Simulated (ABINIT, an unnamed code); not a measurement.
## GeSe (Pnma): one start, several treatments of the self-energy

How much does the gap of GeSe (Pnma) depend on the approximation to the self-energy?

Method: PBE and many-body steps on it, plane waves, in ABINIT 10.8.3.

The database entry behind the starting cell differs from later determinations by our own check (about 0.3 % short), so it need not match the best structure at ambient conditions.

### Step 1. The starting structure

It takes space group Pnma (No. 62, orthorhombic). Conventional cell: a = 10.790 Å, b = 3.820 Å, c = 4.380 Å, α = 90.00°, β = 90.00°, γ = 90.00°. Nearest to Ge lie 3 Se at 2.54 to 2.58 Å. Nearest to Se lie 3 Ge at 2.54 to 2.58 Å. Farther neighbours and most contacts between anions are not listed.

Coordinates:

```cif
data_structure
_symmetry_space_group_name_H-M 'P 1'
_symmetry_Int_Tables_number 1
_cell_length_a 10.7900
_cell_length_b 3.8200
_cell_length_c 4.3800
_cell_angle_alpha 90.000
_cell_angle_beta 90.000
_cell_angle_gamma 90.000
_cell_volume 180.53
loop_
_atom_site_label
_atom_site_type_symbol
_atom_site_fract_x
_atom_site_fract_y
_atom_site_fract_z
_atom_site_occupancy
Ge1 Ge 0.12100 0.75000 0.89400 1
Ge2 Ge 0.62100 0.75000 0.60600 1
Ge3 Ge 0.37900 0.25000 0.39400 1
Ge4 Ge 0.87900 0.25000 0.10600 1
Se5 Se 0.85200 0.75000 0.49700 1
Se6 Se 0.35200 0.75000 0.00300 1
Se7 Se 0.64800 0.25000 0.99700 1
Se8 Se 0.14800 0.25000 0.50300 1
```

The cell and positions come from the Crystallography Open Database and are kept as given unless a step says otherwise.

### Step 2. Empty states on the mesh, 1×4×4 mesh, 225 bands

This step: ABINIT 10.8.3; DFT, PBE, plane waves, norm-conserving pseudopotentials.

The sums over transitions need many empty states on a uniform mesh; this step solves for them.

Contents of run.abi:

```
acell 3*1.0 Angstrom
rprim 
  10.790000000000 0.000000000000 0.000000000000
  0.000000000000 3.820000000000 0.000000000000
  0.000000000000 0.000000000000 4.380000000000
ntypat 2
znucl 32 34
natom 8
typat 1 1 1 1 2 2 2 2
xred 
  0.121000000000 0.750000000000 0.894000000000
  0.621000000000 0.750000000000 0.606000000000
  0.379000000000 0.250000000000 0.394000000000
  0.879000000000 0.250000000000 0.106000000000
  0.852000000000 0.750000000000 0.497000000000
  0.352000000000 0.750000000000 0.003000000000
  0.648000000000 0.250000000000 0.997000000000
  0.148000000000 0.250000000000 0.503000000000
pp_dirpath "pseudos"
pseudos "Ge.upf, Se.upf"
ecut 56
ngkpt 1 4 4
nshiftk 1
shiftk 0 0 0
kptopt 1
chksymbreak 0
iscf -2
irdden 1
istwfk *1
nband 225
nbdbuf 20
tolwfr 1e-09
nstep 60
prtvol 0
indata_prefix "in"
outdata_prefix "out"
tmpdata_prefix "tmp"
```

Command:

```console
$ OMP_NUM_THREADS=1 mpirun -n 4 abinit run.abi > log
```

Numbers of over 12 decimals in the logs are rounded to 6 here.

The program printed:

```text
.Version 10.8.3 of ABINIT. v10.8.2 released Aug 2026.

 Symmetries : space group Pn m a (# 62); Bravais oP (primitive ortho.)
[... echo of the input left out ...]
== DATASET  1 ==================================================================
-   mpi_nproc: 4, omp_nthreads: 1 (-1 if OMP is not activated)

--- !DatasetInfo
iteration_state: {dtset: 1, }
dimensions: {natom: 8, nkpt: 9, mband: 225, nsppol: 1, nspinor: 1, nspden: 1, mpw: 24448, }
cutoff_energies: {ecut:  56.0, pawecutdg:  -1.0, }
[...]
1.59355    1.60763    1.61302    1.63123    1.63272    1.63642    1.64580    1.64667
   1.65765    1.66019    1.66992    1.67057    1.67285    1.67760    1.68000    1.68114
   1.69143
 prteigrs : prtvol=0 or 1, do not print more k-points.

== END DATASET(S) ==============================================================
================================================================================

 -outvars: echo values of variables after computation  --------
            nband         225
             nkpt           9
          spgroup          62
 [... the other variables as echoed above ...]

 Calculation completed.
```

Wall time 10 min (4 MPI ranks of Arm Neoverse V2, shared host); peak memory 1.2 GiB; 42 min of CPU time.

This step gave:

```yaml
gap: 0.7380 eV
k_of_the_valence_top: 0, 0, 0
k_of_the_conduction_bottom: 0, 0, 0
least_direct_gap: 0.7380 eV
k_points_computed: 9
lowest_point_of_the_top_converged_band_above_the_valence_top: 34.97 eV
```

On this mesh the gap is 0.738 eV.

The density comes from a self-consistent run that is not shown.

### Step 3. Screening, 1×4×4 mesh, 138 bands, screening to 98 eV

The RPA dielectric matrix is built and inverted for each q.

This step: RPA screening on PBE, plane waves, norm-conserving pseudopotentials.

run.abi: that of step 2 with these lines changed.

```diff
@@ -26,10 +26,11 @@
 chksymbreak 0
-iscf -2
-irdden 1
 istwfk *1
-nband 225
-nbdbuf 20
-tolwfr 1e-09
-nstep 60
-prtvol 0
+occopt 1
+irdwfk 1
+optdriver 3
+nband 138
+ecuteps 3.6
+inclvkb 2
+awtr 1
+symchi 1
 indata_prefix "in"
```

The program printed:

```text
.Version 10.8.3 of ABINIT. v10.8.2 released Aug 2026.

 Symmetries : space group Pn m a (# 62); Bravais oP (primitive ortho.)
[... echo of the input left out ...]
== DATASET  1 ==================================================================
-   mpi_nproc: 4, omp_nthreads: 1 (-1 if OMP is not activated)

--- !DatasetInfo
iteration_state: {dtset: 1, }
dimensions: {natom: 8, nkpt: 9, mband: 138, nsppol: 1, nspinor: 1, nspden: 1, mpw: 24448, }
cutoff_energies: {ecut:  56.0, pawecutdg:  -1.0, }
electrons: {nelect:   1.84000000E+02, charge:   0.00000000E+00, occopt:   1.00000000E+00, tsmear:   1.00000000E-02, }

 SCREENING: Calculation of the susceptibility and dielectric matrices

 Based on a program developped by R.W. Godby, V. Olevano, G. Onida, and L. Reining.
 Incorporated in ABINIT by V. Olevano, G.-M. Rignanese, and M. Torrent.
.Using double precision arithmetic ; gwpc =  8

[... cell and pseudopotentials left out ...]
--------------------------------------------------------------------------------

 ==== K-mesh for the wavefunctions ====
 Number of points in the irreducible wedge :     9
[... list of points left out ...]
 Together with  8 symmetry operations and time-reversal symmetry
 yields    16 points in the full Brillouin Zone.

 ==== Q-mesh for the screening function ====
 Number of points in the irreducible wedge :     9
[... list of points left out ...]
 Together with  8 symmetry operations and time-reversal symmetry
 yields    16 points in the full Brillouin Zone.

 setmesh: FFT mesh size selected  =    90x   32x   36
          total number of points  =       103680

 vcoul_init : cutoff-mode = AUXILIARY_FUNCTION
 q-points for optical limit:   1
     1)      0.000010    0.000020    0.000030

- screening: taking advantage of time-reversal symmetry
- Maximum band index for partially occupied states nbvw = 92
- Remaining bands to be divided among processors   nbcw = 46
- Number of bands treated by each node ~11

 Number of electrons calculated from density =  184.0000; Expected =  184.0000
 average of density, n =  0.151030
 r_s =    1.1649
 omega_plasma =   37.4875 [eV]

 calculating chi0 at frequencies [eV] :
  1    0.000000E+00    0.000000E+00
  2    0.000000E+00    3.748752E+01

--------------------------------------------------------------------------------
  q-point number  1        q = ( 0.000000, 0.000000, 0.000000) [r.l.u.]
--------------------------------------------------------------------------------
[... chi0 elements left out ...]
 For q-point:  0.000010 0.000020 0.000030
  dielectric constant =  13.9692
  dielectric constant without local fields =  16.1850

  Average fulfillment of the sum rule on Im[epsilon] for q-point    1 :     16.02  [%]
[... wings left out ...]
  q-point number  2        q = ( 0.000000, 0.250000, 0.000000) [r.l.u.]
--------------------------------------------------------------------------------
[... chi0 elements left out ...]
  Average fulfillment of the sum rule on Im[epsilon] for q-point    2 :     17.65  [%]

 [... 7 further q-points ...]
```

It took 6.5 min on 4 MPI ranks; peak memory 8.4 GiB.

Numbers from this step:

```
ε∞ with local fields, on this mesh, along the program's q direction : 13.97
the same without local fields                                       : 16.18
plasma frequency                                                    : 37.49 eV
plane waves in the screening matrix                                 : 397
```

Local fields lower ε∞ by 14 %. On a Γ-centred mesh this coarse the value itself is usually too large, while a short band sum pulls it down.

### Step 4. G0W0, Godby-Needs plasmon pole

The self-energy is evaluated for the states that the input lists, and the levels follow from it, in one-shot runs by the linearised quasiparticle equation.

This step: G0W0 on PBE, plane waves, norm-conserving pseudopotentials.

run.abi: that of step 3 with these lines changed.

```diff
@@ -29,8 +29,15 @@
 irdwfk 1
-optdriver 3
+optdriver 4
 nband 138
+gwcalctyp 0
+ecutsigx 56
+symsigma 1
+nkptgw 1
+kptgw 
+  0.0000000000 0.0000000000 0.0000000000
+bdgw 
+  91 94
 ecuteps 3.6
-inclvkb 2
-awtr 1
-symchi 1
+irdscr 1
+ppmodel 1
 indata_prefix "in"
```

The program printed:

```text
.Version 10.8.3 of ABINIT. v10.8.2 released Aug 2026.

 Symmetries : space group Pn m a (# 62); Bravais oP (primitive ortho.)
[... echo of the input left out ...]
== DATASET  1 ==================================================================
-   mpi_nproc: 4, omp_nthreads: 1 (-1 if OMP is not activated)

--- !DatasetInfo
iteration_state: {dtset: 1, }
dimensions: {natom: 8, nkpt: 9, mband: 138, nsppol: 1, nspinor: 1, nspden: 1, mpw: 24448, }
cutoff_energies: {ecut:  56.0, pawecutdg:  -1.0, }
electrons: {nelect:   1.84000000E+02, charge:   0.00000000E+00, occopt:   1.00000000E+00, tsmear:   1.00000000E-02, }

 SIGMA: Calculation of the GW corrections

 Based on a program developped by R.W. Godby, V. Olevano, G. Onida, and L. Reining.
 Incorporated in ABINIT by V. Olevano, G.-M. Rignanese, and M. Torrent.
.Using double precision arithmetic ; gwpc =  8

[... cell and pseudopotentials left out ...]
--------------------------------------------------------------------------------

 ==== K-mesh for the wavefunctions ====
 Number of points in the irreducible wedge :     9
[... list of points left out ...]
 Together with  8 symmetry operations and time-reversal symmetry
 yields    16 points in the full Brillouin Zone.

 ==== Q-mesh for screening function ====
 Number of points in the irreducible wedge :     9
[... list of points left out ...]
 Together with  8 symmetry operations and time-reversal symmetry
 yields    16 points in the full Brillouin Zone.

 vcoul_init : cutoff-mode = AUXILIARY_FUNCTION
 q-points for optical limit:   1
     1)      0.000010    0.000020    0.000030
 setmesh: FFT mesh size selected  =   144x   50x   60
          total number of points  =       432000

 Number of electrons calculated from density =  184.0000; Expected =  184.0000
 average of density, n =  0.151030
 r_s =    1.1649
 omega_plasma =   37.4875 [eV]

 === KS Band Gaps ===
  >>>> For spin  1
   Minimum direct gap =   0.7378 [eV], located at k-point      :   0.0000  0.0000  0.0000
   Fundamental gap    =   0.7378 [eV], Top of valence bands at :   0.0000  0.0000  0.0000
                                       Bottom of conduction at :   0.0000  0.0000  0.0000
 SIGMA fundamental parameters:
 PLASMON POLE MODEL  1
 number of plane-waves for SigmaX                24355
 number of plane-waves for SigmaC and W            397
 number of plane-waves for wavefunctions         24355
 number of bands                                   138
 number of independent spin polarizations            1
 number of spinorial components                      1
 number of k-points in IBZ                           9
 number of q-points in IBZ                           9
 number of symmetry operations                       8
 number of k-points in BZ                           16
 number of q-points in BZ                           16
 number of frequencies for dSigma/dE                 9
 frequency step for dSigma/dE [eV]                0.25
 number of omega for Sigma on real axis              0
 max omega for Sigma on real axis  [eV]           0.00
 zcut for avoiding poles [eV]                     0.10

 EPSILON^-1 parameters (SCR file):
 dimension of the eps^-1 matrix on file            397
 dimension of the eps^-1 matrix used               397
 number of plane-waves for wavefunctions         24355
 number of bands                                   138
 number of q-points in IBZ                           9
 number of frequencies                               2
 number of real frequencies                          1
 number of imag frequencies                          1

 matrix elements of self-energy operator (all in [eV])

 Perturbative Calculation

--- !SelfEnergy_ee
iteration_state: {dtset: 1, }
kpoint     : [   0.000,    0.000,    0.000, ]
spin       : 1
KS_gap     :    0.738
QP_gap     :    1.078
Delta_QP_KS:    0.341
data: !SigmaeeData |
     Band     E0 <VxcDFT>   SigX SigC(E0)      Z dSigC/dE  Sig(E)    E-E0       E
       91   5.337 -13.588 -15.521   2.463   0.787  -0.270 -13.171   0.418   5.754
       92   6.069 -14.202 -15.764   2.264   0.791  -0.264 -13.646   0.556   6.625
       93   6.807 -11.481  -7.562  -2.797   0.799  -0.252 -10.584   0.897   7.703
       94   8.824 -11.341  -7.325  -2.829   0.805  -0.243 -10.385   0.956   9.780

== END DATASET(S) ==============================================================
================================================================================

 -outvars: echo values of variables after computation  --------
           etotal      0.0000000000E+00
            nband         138
             nkpt           9
          spgroup          62
 [... the other variables as echoed above ...]

 Calculation completed.
```

It took 19 s on 4 MPI ranks; peak memory 7 GiB.

Numbers from this step:

```yaml
g0w0_gap_on_the_points_computed: 1.078 eV
starting_gap_on_the_mesh: 0.7380 eV
k_of_the_valence_top: 0, 0, 0
k_of_the_conduction_bottom: 0, 0, 0
z_at_the_valence_top: 0.791
z_at_the_conduction_bottom: 0.799
least_direct_g0w0_gap_on_the_computed_points: 1.078 eV
```

The gap on the mesh goes from 0.74 eV to 1.08 eV, a correction of +0.34 eV.

### Step 5. G0W0, Engel-Farid plasmon pole

run.abi: that of step 4 with these lines changed.

```diff
@@ -41,3 +41,3 @@
 irdscr 1
-ppmodel 1
+ppmodel 4
 indata_prefix "in"
```

The program printed:

```text
.Version 10.8.3 of ABINIT. v10.8.2 released Aug 2026.

 Symmetries : space group Pn m a (# 62); Bravais oP (primitive ortho.)
[... echo of the input left out ...]
== DATASET  1 ==================================================================
-   mpi_nproc: 4, omp_nthreads: 1 (-1 if OMP is not activated)

--- !DatasetInfo
iteration_state: {dtset: 1, }
dimensions: {natom: 8, nkpt: 9, mband: 138, nsppol: 1, nspinor: 1, nspden: 1, mpw: 24448, }
cutoff_energies: {ecut:  56.0, pawecutdg:  -1.0, }
electrons: {nelect:   1.84000000E+02, charge:   0.00000000E+00, occopt:   1.00000000E+00, tsmear:   1.00000000E-02, }

 SIGMA: Calculation of the GW corrections

 Based on a program developped by R.W. Godby, V. Olevano, G. Onida, and L. Reining.
 Incorporated in ABINIT by V. Olevano, G.-M. Rignanese, and M. Torrent.
.Using double precision arithmetic ; gwpc =  8

[... cell and pseudopotentials left out ...]
--------------------------------------------------------------------------------

 ==== K-mesh for the wavefunctions ====
 Number of points in the irreducible wedge :     9
[... list of points left out ...]
 Together with  8 symmetry operations and time-reversal symmetry
 yields    16 points in the full Brillouin Zone.

 ==== Q-mesh for screening function ====
 Number of points in the irreducible wedge :     9
[... list of points left out ...]
 Together with  8 symmetry operations and time-reversal symmetry
 yields    16 points in the full Brillouin Zone.

 vcoul_init : cutoff-mode = AUXILIARY_FUNCTION
 q-points for optical limit:   1
     1)      0.000010    0.000020    0.000030
 setmesh: FFT mesh size selected  =   144x   50x   60
          total number of points  =       432000

 Number of electrons calculated from density =  184.0000; Expected =  184.0000
[...]
number of k-points in IBZ                           9
 number of q-points in IBZ                           9
 number of symmetry operations                       8
 number of k-points in BZ                           16
 number of q-points in BZ                           16
 number of frequencies for dSigma/dE                 9
 frequency step for dSigma/dE [eV]                0.25
 number of omega for Sigma on real axis              0
 max omega for Sigma on real axis  [eV]           0.00
 zcut for avoiding poles [eV]                     0.10

 EPSILON^-1 parameters (SCR file):
 dimension of the eps^-1 matrix on file            397
 dimension of the eps^-1 matrix used               397
 number of plane-waves for wavefunctions         24355
 number of bands                                   138
 number of q-points in IBZ                           9
 number of frequencies                               2
 number of real frequencies                          1
 number of imag frequencies                          1

 matrix elements of self-energy operator (all in [eV])

 Perturbative Calculation

--- !SelfEnergy_ee
iteration_state: {dtset: 1, }
kpoint     : [   0.000,    0.000,    0.000, ]
spin       : 1
KS_gap     :    0.738
QP_gap     :    1.082
Delta_QP_KS:    0.344
data: !SigmaeeData |
     Band     E0 <VxcDFT>   SigX SigC(E0)      Z dSigC/dE  Sig(E)    E-E0       E
       91   5.337 -13.588 -15.521   2.424   0.812  -0.232 -13.190   0.399   5.735
       92   6.069 -14.202 -15.764   2.243   0.815  -0.227 -13.647   0.555   6.624
       93   6.807 -11.481  -7.562  -2.826   0.823  -0.215 -10.581   0.899   7.706
       94   8.824 -11.341  -7.325  -2.815   0.830  -0.205 -10.345   0.996   9.820

== END DATASET(S) ==============================================================
================================================================================

 -outvars: echo values of variables after computation  --------
           etotal      0.0000000000E+00
            nband         138
             nkpt           9
          spgroup          62
 [... the other variables as echoed above ...]

 Calculation completed.
```

Wall time 17 s (4 MPI ranks); peak memory 6.9 GiB.

This step gave:

```
G0W0 gap on the points computed              : 1.082 eV
starting gap on the mesh                     : 0.7380 eV
k of the valence top                         : 0, 0, 0
k of the conduction bottom                   : 0, 0, 0
Z at the valence top                         : 0.815
Z at the conduction bottom                   : 0.823
least direct G0W0 gap on the computed points : 1.082 eV
```

Against G0W0 in ABINIT (1×4×4 mesh, 138 bands, screening to 98 eV, Godby-Needs plasmon pole), the gap moves by +0.004 eV.

(Continued in part 2 of 2.)

[Paths, hosts, dates, memory and timing lines, banners, echoed tables and standing remarks are left out of the program output.]

[Logs are printed without paths, hosts, clocks, repeated set-up lines and the standing remarks that a program may print on its own settings, such as how far it seeks lower states.]

[Runs of the session that timed out or met a known fault of the program may be left out.]

[Hosts, paths, dates, database ids (printed as entryN), source tags and the programs' standing remarks are cut or masked in the printed files.]

[G0W0 gaps are taken among the corrected bands and points alone; a level outside them can change the order at an edge.]

[Where the unnamed code stands beside ABINIT at settings called matched, ABINIT's density can come from a denser mesh and the files from another edition; pairs whose starting gaps differed by over 0.03 eV were left out, so agreement reads better than it is.]
